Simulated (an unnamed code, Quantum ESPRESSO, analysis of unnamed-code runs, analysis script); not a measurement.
Entries from a set of simulations; values are calculated unless marked as measured.

**H_i in Li2O (Fm-3m): levels and formation energies (Quantum ESPRESSO)**

The cell holds 82 atoms: 54 Li, 27 O and 1 H. Its edges and angles: a = 9.719 Å, b = 9.719 Å, c = 9.719 Å, α = 60.0°, β = 60.0°, γ = 60.0°. It derives from Li2O (space group Fm-3m). Nearest the centre at fractional (0.625, 0.292, 0.625): Li31 at 0.99 Å, O72 at 1.03 Å, H82 at 1.87 Å, Li44 at 1.89 Å, Li62 at 1.89 Å, Li68 at 1.93 Å, Li34 at 2.48 Å, O69 at 2.51 Å.

- method: Quantum ESPRESSO plane-wave DFT, PBEsol, GBRV 1.5 PBEsol potentials; relaxation of all atoms of a defect supercell (and 2 further levels or steps)
- program: Quantum ESPRESSO 7.5 and analysis script
- settings of one run: k points one point (1/4, 1/4, 1/4), cutoff 544.228 eV, 167 bands, valence H: 1.0, O: 6.0, Li: 3.0 e, potential kinds H: us, O: us, Li: us, pp set GBRV 1.5 PBEsol, ecut scale 0.9, cell from relaxed with Quantum ESPRESSO at this level in an earlier run
- cost: 3 runs, 3 min in all on 4 MPI ranks of AMD EPYC 9R45, shared host (the runs of this entry)
- notes: The program’s warnings: the system is metallic, specify occupations. Limits: one k-point off the zone centre stands for the whole zone; the host was not tested for a distortion of lower energy; PBEsol makes the gap too small and tends to spread out bound carriers.
- gap of the host: 4.89 eV
- level (plus 1/minus 1): 2.64 eV above the valence top
- formation energy at charge plus 1, Fermi level at the valence top, the exchanged atoms from their elements: -0.99 eV
- formation energy at charge 0, Fermi level at the valence top, the exchanged atoms from their elements: 2.18 eV
- formation energy at charge minus 1, Fermi level at the valence top, the exchanged atoms from their elements: 4.28 eV

With Quantum ESPRESSO, H_i has (+1/−1) at 2.64 eV above the valence top, in a gap of 4.89 eV (charges −1 to +1 were run). The largest correction, 0.296 eV at charge +1, is 0.323 eV from the point charge and -0.027 eV from the shift.

[Hosts, paths, dates, database ids (printed as entryN), source tags and the programs' standing remarks are cut or masked in the printed files.]
